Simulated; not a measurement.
## Cost against accuracy in the optics of Sn2SeS (model structure)

Settings are changed, step by step, from a base run on Sn2SeS (model structure). The structure is a model built here, which may or may not match a known phase.

Main program and level: unnamed code; DFT, PBE, plane-wave PAW, default files, scalar-relativistic, independent-particle optical response without local fields.

This is a report of a sequence of runs, with most program output left out.

## Step 1: Set-up

The cell holds 4 atoms: 2 Sn, 1 Se and 1 S. Its edges and angles: a = 4.454 Å, b = 4.097 Å, c = 29.813 Å, α = 90.0°, β = 90.0°, γ = 90.0°. The S of the upper face replaced by Se in a single layer of SnS. Vacuum lies along c. The height across the vacuum is the one that the program set for its solve, not the one typed.

## Step 2: Relaxation

Spectra hang on bond lengths, so the cell is first brought to its minimum.

This step: DFT, PBE, plane-wave PAW, default files, scalar-relativistic, relaxation.

The input, input.yaml:

```yaml
crystal:
  lattice:
    - [4.45389549, 0.0, 0.0]
    - [0.0, 4.09729611, 0.0]
    - [0.0, 0.0, 18.92544]
  atoms:
    - { symbol: Sn, position: [0.0, 0.0, 0.57942667] }
    - { symbol: Sn, position: [0.5, 0.5, 0.42057333] }
    - { symbol: Se, position: [0.5991, 0.5, 0.56130328] }
    - { symbol: S, position: [0.0991, 0.0, 0.43869672] }
  periodic: [true, true, false]
kpoints:
  mp_grid: { grid: [6, 7, 1] }
scf:
  occupations: { method: fermi_dirac, width: 0.05 }
hamiltonian:
  xc: pbe
  pseudopotentials: { kind: paw }
output:
  forces: true
  stress: true
relax:
  f_tol: 0.02
  max_steps: 50
  cell: {}
```

On the command line:

```bash
> dft run input.yaml --threads 4 --pin off --max-ram 8192MiB --backend cpu --events-out ev --progress --plain --runs-dir out
```

Run time: 38 s. Hardware: 4 threads of Intel Xeon Platinum 8488C (Sapphire Rapids), shared host; peak memory 0.96 GiB; 2.4 min of CPU time.

With the open boundary the program solves in a cell lengthened to 29.8 Å along the normal; volumes below are of that cell.

Relaxation path:

| step | energy less that of the first step (eV) | largest force component (eV/Å) | volume (Å³) |
| --- | --- | --- | --- |
| 1 | 0.0000 | 0.5084 | 544.05 |
| 2 | -0.0481 | 0.3326 | 548.59 |
| 3 | -0.0653 | 0.1392 | 550.95 |
| 4 | -0.0723 | 0.0417 | 551.16 |
| 5 | -0.0734 | 0.0205 | 550.83 |
| 6 | -0.0743 | 0.0175 | 551.07 |
| 7 | -0.0746 | 0.0134 | 550.96 |
| 8 | -0.0749 | 0.0093 | 550.23 |
| 9* | -0.0751 | 0.0092 | 550.23 |

Relaxation steps marked * repeat the geometry before them on a plane-wave basis chosen anew for their cell, so energy and pressure can jump there.

The run keeps the 2 symmetry operations that it works with, so distortions that break them were not tested.

| cell as run | before | after | change |
| --- | --- | --- | --- |
| a (Å) | 4.454 | 4.413 | -0.9 % |
| b (Å) | 4.097 | 4.182 | +2.1 % |

The atoms that moved most (Å, along periodic axes as changes of fractional coordinates times the final cell, across vacuum about the mean position):

| atom | dx | dy | dz | length |
| --- | --- | --- | --- | --- |
| Sn1 | 0.132 | 0.000 | -0.133 | 0.188 |
| Se3 | -0.066 | 0.000 | 0.107 | 0.126 |
| Sn2 | -0.031 | 0.000 | 0.075 | 0.081 |
| S4 | -0.035 | 0.000 | -0.049 | 0.060 |

The relaxed structure:

```xyz
4
Lattice="4.4133 0.0000 0.0000 0.0000 4.1819 0.0000 0.0000 0.0000 29.8127" Properties=species:S:1:pos:R:3
Sn    0.1320    0.0000   10.8325
Sn    2.1761    2.0909    8.0348
Se    2.5778    2.0909   10.7296
S     0.4021    0.0000    8.2540
```

The relaxation ends with a largest force component of 0.0092 eV/Å.

## Step 3: Spectrum

The spectrum is a sum over vertical transitions between filled and empty bands at the fixed density, so many empty bands are needed.

This step: DFT, PBE, plane-wave PAW, default files, scalar-relativistic, independent-particle optical response without local fields.

The input, input.yaml:

```yaml
crystal:
  lattice:
    - [4.4133488213, 0.0, 0.0]
    - [0.0, 4.1818810384, 0.0]
    - [0.0, 0.0, 29.8127387099]
  atoms:
    - { symbol: Sn, position: [0.0299105333, 0.0, 0.3633517484] }
    - { symbol: Sn, position: [0.4930804, 0.5, 0.2695098318] }
    - { symbol: Se, position: [0.5841014977, 0.5, 0.3598982699] }
    - { symbol: S, position: [0.0911075691, 0.0, 0.276861179] }
  periodic: [true, true, false]
kpoints:
  mp_grid: { grid: [6, 7, 1] }
scf:
  occupations: { method: fixed }
hamiltonian:
  xc: pbe
  pseudopotentials: { kind: paw }
output:
  optics:
    e_range: [0, 10]
    de: 0.05
    sigma: 0.1
    nscf_kmesh: { grid: [12, 12, 1] }
    bands: { spectra_wanted_up_to: 10 }
```

Elapsed: 1.7 min, on 4 threads; peak memory 2.6 GiB; 6.8 min of CPU time.

This step gave:

- static polarisability along x: 7.882 Å
- onset (0.5 % absorbance, or the direct gap if higher): 1.259 eV
- strongest absorbance peak: 2.206 eV
- peak absorbance: 24.60 %
- least direct gap on the mesh: 1.259 eV
- bands summed: 76
- spectra valid up to: 14.72 eV
- program's estimate of the k-sum error in Im epsilon: 0.08 %
- electrons in the f-sum: 20.94

The absorbance of the free sheet has structure finer than the step of the table below, so its rows give means over 0.25 eV, whole bins alone (the curve runs from 0 to 10 eV). Peaks (eV: height): E ∥ x 2.200: 24.6, 2.900: 19.2, 3.550: 16.7, 8.000: 9.81; E ∥ y 2.200: 22.3, 2.900: 19.4, 3.550: 16.7, 7.900: 10.4.

The absorbance of the free sheet by photon energy; means over each step:

| photon energy (eV) | E ∥ x (%) | E ∥ y (%) |
| --- | --- | --- |
| 0.75 | 0 | 0 |
| 1.00 | 0.0300 | 9.3e-4 |
| 1.25 | 2.18 | 0.423 |
| 1.50 | 3.66 | 4.87 |
| 1.75 | 3.40 | 6.23 |
| 2.00 | 11.3 | 9.92 |
| 2.25 | 22.0 | 20.4 |
| 2.50 | 16.9 | 17.6 |
| 2.75 | 14.4 | 16.5 |
| 3.00 | 17.3 | 16.7 |
| 3.25 | 12.5 | 12.0 |
| 3.50 | 15.1 | 15.4 |
| 3.75 | 12.7 | 14.1 |
| 4.00 | 10.7 | 11.6 |
| 4.25 | 10.7 | 11.0 |
| 4.50 | 9.42 | 9.35 |
| 4.75 | 8.20 | 8.79 |
| 5.00 | 8.18 | 9.11 |
| 5.25 | 7.58 | 8.15 |
| 5.50 | 6.64 | 7.48 |
| 5.75 | 6.63 | 7.73 |
| 6.00 | 6.76 | 8.62 |
| 6.25 | 7.55 | 7.85 |
| 6.50 | 7.43 | 8.64 |
| 6.75 | 7.71 | 8.26 |
| 7.00 | 6.95 | 6.43 |
| 7.25 | 6.65 | 5.78 |
| 7.50 | 6.95 | 6.22 |
| 7.75 | 6.00 | 6.94 |
| 8.00 | 9.18 | 9.04 |
| 8.25 | 7.73 | 7.26 |
| 8.50 | 7.41 | 7.35 |
| 8.75 | 7.75 | 7.67 |
| 9.00 | 7.03 | 6.09 |
| 9.25 | 6.14 | 5.50 |
| 9.50 | 5.84 | 4.88 |
| 9.75 | 5.00 | 4.30 |

## Step 4: Another setting tried

In this try the input is made faulty on purpose, to show what that does.

Changes to input.yaml since step 3:

```diff
@@ -15,2 +15,3 @@
   occupations: { method: fixed }
+  max_iter: 60
 hamiltonian:
@@ -25 +26,2 @@
     bands: { spectra_wanted_up_to: 10 }
+    NEDOS: true
```

The job ended after 0.02 s (4 threads; peak memory 0.031 GiB).

The run ended with an error.

The program's message: “Error: YAML parse error: error: line 27 column 5: unknown field `NEDOS`, expected one of e_range, de, sigma, scheme, scissors, drude_damping, nscf_kmesh, kdotp_interpolation, bands, direct_gap_floor, …”

The change that led to it: output.optics.NEDOS = true.

The cure is to go back to the base run's input.

## Step 5: Sum at the mesh points, 11×11×1

Without k·p interpolation the sum runs over the mesh points alone, as most programs do it; it is cheaper and noisier.

Changes to input.yaml since step 4:

```diff
@@ -15,3 +15,2 @@
   occupations: { method: fixed }
-  max_iter: 60
 hamiltonian:
@@ -24,4 +23,4 @@
     sigma: 0.1
-    nscf_kmesh: { grid: [12, 12, 1] }
+    nscf_kmesh: { grid: [11, 11, 1] }
+    kdotp_interpolation: "off"
     bands: { spectra_wanted_up_to: 10 }
-    NEDOS: true
```

The job ended after 55 s (4 threads; peak memory 2.1 GiB; 3.6 min of CPU time).

Numbers from this step:

* static polarisability along x: 7.817 Å
* least direct gap on the mesh: 1.415 eV
* electrons in the f-sum: 20.92

The sum runs over mesh points 0.14 Å⁻¹ apart with no interpolation, so peaks are partly noise of the mesh and static values carry its error.

The absorbance of the free sheet, E ∥ x has structure finer than the step of the table below, so its rows give means over 0.5 eV, whole bins alone (the curve runs from 0 to 10 eV). Peaks (eV: height): base run 2.20: 24.6, 2.90: 19.2, 3.55: 16.7, 8.00: 9.81; sum at the mesh points, 11×11×1 2.25: 25.3, 2.90: 18.3, 3.60: 19.1, 4.00: 13.9, 4.65: 12.1, 5.10: 9.94, 7.95: 9.69.

The runs together, line E ∥ x. Absorbance of the free sheet, E ∥ x against photon energy; means over each step:

| photon energy (eV) | base run (%) | sum at the mesh points, 11×11×1 (%) |
| --- | --- | --- |
| 0.5 | 0 | 0 |
| 1.0 | 0.261 | 0.0269 |
| 1.5 | 3.39 | 2.81 |
| 2.0 | 12.4 | 13.1 |
| 2.5 | 16.9 | 17.2 |
| 3.0 | 15.9 | 13.8 |
| 3.5 | 14.0 | 16.3 |
| 4.0 | 11.0 | 10.0 |
| 4.5 | 9.52 | 9.16 |
| 5.0 | 8.06 | 8.38 |
| 5.5 | 6.76 | 6.45 |
| 6.0 | 6.95 | 6.87 |
| 6.5 | 7.60 | 7.76 |
| 7.0 | 6.81 | 6.43 |
| 7.5 | 6.67 | 6.88 |
| 8.0 | 8.26 | 8.38 |
| 8.5 | 7.47 | 7.41 |
| 9.0 | 7.04 | 6.96 |
| 9.5 | 5.69 | 5.81 |

The static polarisability goes from 7.88 to 7.82 Å and the least direct gap goes from 1.26 to 1.41 eV, in 53 % of the base run's time.

## Step 6: Spin-orbit coupling

Does spin-orbit coupling matter here? It needs spinor wave functions, so it costs several times more.

This step: DFT, PBE, plane-wave PAW, default files, with spin-orbit coupling, independent-particle optical response without local fields.

Changes to input.yaml since step 5:

```diff
@@ -17,3 +17,6 @@
   xc: pbe
-  pseudopotentials: { kind: paw }
+  pseudopotentials: { kind: paw_fr }
+magnetization:
+  noncollinear: true
+  spin_orbit: true
 output:
@@ -23,4 +26,3 @@
     sigma: 0.1
-    nscf_kmesh: { grid: [11, 11, 1] }
-    kdotp_interpolation: "off"
+    nscf_kmesh: { grid: [12, 12, 1] }
     bands: { spectra_wanted_up_to: 10 }
```

The job ended after 23 min (4 threads; peak memory 6 GiB; 84 min of CPU time).

Read-outs, printed or worked out from the files:

- static polarisability along x: 8.022 Å
- onset (0.5 % absorbance, or the direct gap if higher): 1.200 eV
- strongest absorbance peak: 2.203 eV
- peak absorbance: 24.70 %
- least direct gap on the mesh: 1.200 eV
- bands summed: 150
- spectra valid up to: 14.58 eV
- program's estimate of the k-sum error in Im epsilon: 0.07 %
- electrons in the f-sum: 20.87

The absorbance of the free sheet, E ∥ x has structure finer than the step of the table below, so its rows give means over 0.5 eV, whole bins alone (the curve runs from 0 to 10 eV). Peaks (eV: height): base run 2.20: 24.6, 2.90: 19.2, 3.55: 16.7, 8.00: 9.81; spin-orbit coupling 2.20: 24.7, 2.95: 17.8, 3.50: 15.8, 8.00: 9.51.

The runs together, line E ∥ x. Table of absorbance of the free sheet, E ∥ x by photon energy; means over each step:

| photon energy (eV) | base run (%) | spin-orbit coupling (%) |
| --- | --- | --- |
| 0.5 | 0 | 0 |
| 1.0 | 0.261 | 0.498 |
| 1.5 | 3.39 | 3.53 |
| 2.0 | 12.4 | 13.3 |
| 2.5 | 16.9 | 16.5 |
| 3.0 | 15.9 | 15.2 |
| 3.5 | 14.0 | 13.7 |
| 4.0 | 11.0 | 11.1 |
| 4.5 | 9.52 | 9.44 |
| 5.0 | 8.06 | 7.98 |
| 5.5 | 6.76 | 6.70 |
| 6.0 | 6.95 | 6.98 |
| 6.5 | 7.60 | 7.61 |
| 7.0 | 6.81 | 6.83 |
| 7.5 | 6.67 | 6.84 |
| 8.0 | 8.26 | 8.20 |
| 8.5 | 7.47 | 7.53 |
| 9.0 | 7.04 | 6.91 |
| 9.5 | 5.69 | 5.72 |

The static polarisability goes from 7.88 to 8.02 Å, the least direct gap goes from 1.26 to 1.20 eV, the onset goes from 1.26 to 1.20 eV and the strongest peak hardly moves (2.206 to 2.203 eV), at 13 times the base run's time.

## Step 7: Settings drawn wide

The geometry of step 3 again, with the occupations and the smearing width changed.

A run with unusual but legal settings.

This step: DFT, PBE, plane-wave PAW, default files, scalar-relativistic, independent-particle optical response without local fields.

Changes to input.yaml since step 6:

```diff
@@ -14,9 +14,6 @@
 scf:
-  occupations: { method: fixed }
+  occupations: { method: fermi_dirac, width: 0.05 }
 hamiltonian:
   xc: pbe
-  pseudopotentials: { kind: paw_fr }
-magnetization:
-  noncollinear: true
-  spin_orbit: true
+  pseudopotentials: { kind: paw }
 output:
```

Elapsed: 1.9 min, on 4 threads; peak memory 2.8 GiB.

Numbers from this step:

| Property | Result |
| --- | --- |
| static polarisability along x | 7.881 Å |
| onset (0.5 % absorbance, or the direct gap if higher) | 1.259 eV |
| strongest absorbance peak | 2.206 eV |
| peak absorbance | 24.59 % |
| least direct gap on the mesh | 1.259 eV |
| bands summed | 90 |
| spectra valid up to | 16.46 eV |
| electrons in the f-sum | 21.84 |

The absorbance of the free sheet, E ∥ x has structure finer than the step of the table below, so its rows give means over 0.5 eV, whole bins alone (the curve runs from 0 to 10 eV). Peaks (eV: height): base run 2.20: 24.6, 2.90: 19.2, 3.55: 16.7, 8.00: 9.81; settings drawn wide 2.20: 24.6, 2.90: 19.2, 3.55: 16.7, 8.00: 9.81.

The runs together, line E ∥ x. The absorbance of the free sheet, E ∥ x by photon energy; means over each step:

| photon energy (eV) | base run (%) | settings drawn wide (%) |
| --- | --- | --- |
| 0.5 | 0 | 0 |
| 1.0 | 0.261 | 0.261 |
| 1.5 | 3.39 | 3.39 |
| 2.0 | 12.4 | 12.4 |
| 2.5 | 16.9 | 16.9 |
| 3.0 | 15.9 | 15.9 |
| 3.5 | 14.0 | 14.0 |
| 4.0 | 11.0 | 11.0 |
| 4.5 | 9.52 | 9.52 |
| 5.0 | 8.06 | 8.06 |
| 5.5 | 6.76 | 6.76 |
| 6.0 | 6.95 | 6.95 |
| 6.5 | 7.60 | 7.60 |
| 7.0 | 6.81 | 6.81 |
| 7.5 | 6.67 | 6.67 |
| 8.0 | 8.26 | 8.26 |
| 8.5 | 7.47 | 7.47 |
| 9.0 | 7.04 | 7.04 |
| 9.5 | 5.69 | 5.69 |

The static polarisability stays at 7.88 Å, the least direct gap stays at 1.26 eV, the onset stays at 1.26 eV and the strongest peak stays at 2.21 eV, at about the same cost.

## Step 8: Uniaxial strain, x +6.0 %

Deforming the cell changes overlaps and with them gaps and oscillator strengths.

Changes to input.yaml since step 7:

```diff
@@ -2,3 +2,3 @@
   lattice:
-    - [4.4133488213, 0.0, 0.0]
+    - [4.6781497506, 0.0, 0.0]
     - [0.0, 4.1818810384, 0.0]
@@ -14,3 +14,3 @@
 scf:
-  occupations: { method: fermi_dirac, width: 0.05 }
+  occupations: { method: fixed }
 hamiltonian:
@@ -23,3 +23,3 @@
     sigma: 0.1
-    nscf_kmesh: { grid: [12, 12, 1] }
+    nscf_kmesh: { grid: [10, 12, 1] }
     bands: { spectra_wanted_up_to: 10 }
```

Elapsed: 92 s, on 4 threads; peak memory 2.5 GiB.

This step gave:

| Item | Value |
| --- | --- |
| static polarisability along x | 7.287 Å |
| onset (0.5 % absorbance, or the direct gap if higher) | 1.438 eV |
| strongest absorbance peak | 2.238 eV |
| peak absorbance | 20.83 % |
| least direct gap on the mesh | 1.438 eV |
| bands summed | 77 |
| spectra valid up to | 14.81 eV |
| electrons in the f-sum | 20.78 |

The atoms keep their fractional positions in the strained cell; they aren't relaxed.

The absorbance of the free sheet, E ∥ x has structure finer than the step of the table below, so its rows give means over 0.5 eV, whole bins alone (the curve runs from 0 to 10 eV). Peaks (eV: height): base run 2.20: 24.6, 2.90: 19.2, 3.55: 16.7, 8.00: 9.81; uniaxial strain, x +6.0 % 2.25: 20.8, 6.90: 7.41, 7.40: 8.45, 8.30: 8.94.

The runs together, line E ∥ x. The absorbance of the free sheet, E ∥ x by photon energy; means over each step:

| photon energy (eV) | base run (%) | uniaxial strain, x +6.0 % (%) |
| --- | --- | --- |
| 0.5 | 0 | 0 |
| 1.0 | 0.261 | 0.00124 |
| 1.5 | 3.39 | 2.63 |
| 2.0 | 12.4 | 11.5 |
| 2.5 | 16.9 | 18.3 |
| 3.0 | 15.9 | 15.4 |
| 3.5 | 14.0 | 14.3 |
| 4.0 | 11.0 | 10.7 |
| 4.5 | 9.52 | 8.12 |
| 5.0 | 8.06 | 7.26 |
| 5.5 | 6.76 | 5.36 |
| 6.0 | 6.95 | 4.64 |
| 6.5 | 7.60 | 5.92 |
| 7.0 | 6.81 | 5.56 |
| 7.5 | 6.67 | 6.74 |
| 8.0 | 8.26 | 7.63 |
| 8.5 | 7.47 | 8.03 |
| 9.0 | 7.04 | 6.85 |
| 9.5 | 5.69 | 5.51 |

The static polarisability goes from 7.88 to 7.29 Å, the least direct gap goes from 1.26 to 1.44 eV, the onset goes from 1.26 to 1.44 eV and the strongest peak goes from 2.21 to 2.24 eV, at about the same cost.

## Step 9: Runs side by side

Missteps, static runs and runs along another axis are left out of this table.

Times are for 4 threads of Intel Xeon Platinum 8488C (Sapphire Rapids), shared host. Results by setting:

| no. | run | static polarisability along x (Å) | least direct gap on the mesh (eV) | time | memory (GiB) |
| --- | --- | --- | --- | --- | --- |
| 1 | spectrum | 7.882 | 1.259 | 1.7 min | 2.6 |
| 2 | sum at the mesh points, 11×11×1 (k not converged) | 7.817 | 1.415 | 55 s | 2.1 |
| 3 | spin-orbit coupling | 8.022 | 1.200 | 23 min | 6.0 |
| 4 | settings drawn wide | 7.881 | 1.259 | 1.9 min | 2.8 |
| 5 | uniaxial strain, x +6.0 % | 7.287 | 1.438 | 92 s | 2.5 |

## Step 10: Results

```json
{
  "static polarisability along x": "7.88 Å",
  "onset (0.5 % absorbance, or the direct gap if higher)": "1.26 eV",
  "strongest absorbance peak": "2.21 eV",
  "peak absorbance": "24.6 %"
}
```

The static polarisability, missteps apart, moves most in “uniaxial strain, x +6.0 %” (-8 %) and “spin-orbit coupling” (+2 %). It changes by under 1 % in “sum at the mesh points, 11×11×1” and “settings drawn wide”. Lines 0.1 eV wide carry a tail of absorption under the direct gap, past the threshold already at 1.16 eV. Across the runs of step 9 the static polarisability along x runs from 7.29 Å (uniaxial strain, x +6.0 %) to 8.02 Å (spin-orbit coupling), while the wall time spans a factor of 25. Excitons and phonon-assisted transitions are missing, and so are local fields; PBE gaps are as a rule too small, which pulls the onset down and the polarisability up. In the base run ε includes the program's bounded estimate of what the bands above those summed add. Spin-orbit coupling is left out of the base run although heavy atoms are present. In the base run the cell is 29.8 Å high, and the in-plane polarisability is (ε − 1) times that height over 4π; a run in another cell uses its own height.

[Logs are printed without paths, hosts, clocks, repeated set-up lines and the standing remarks that a program may print on its own settings, such as how far it seeks lower states.]

[Hosts, paths, dates, database ids (printed as entryN), source tags and the programs' standing remarks are cut or masked in the printed files.]
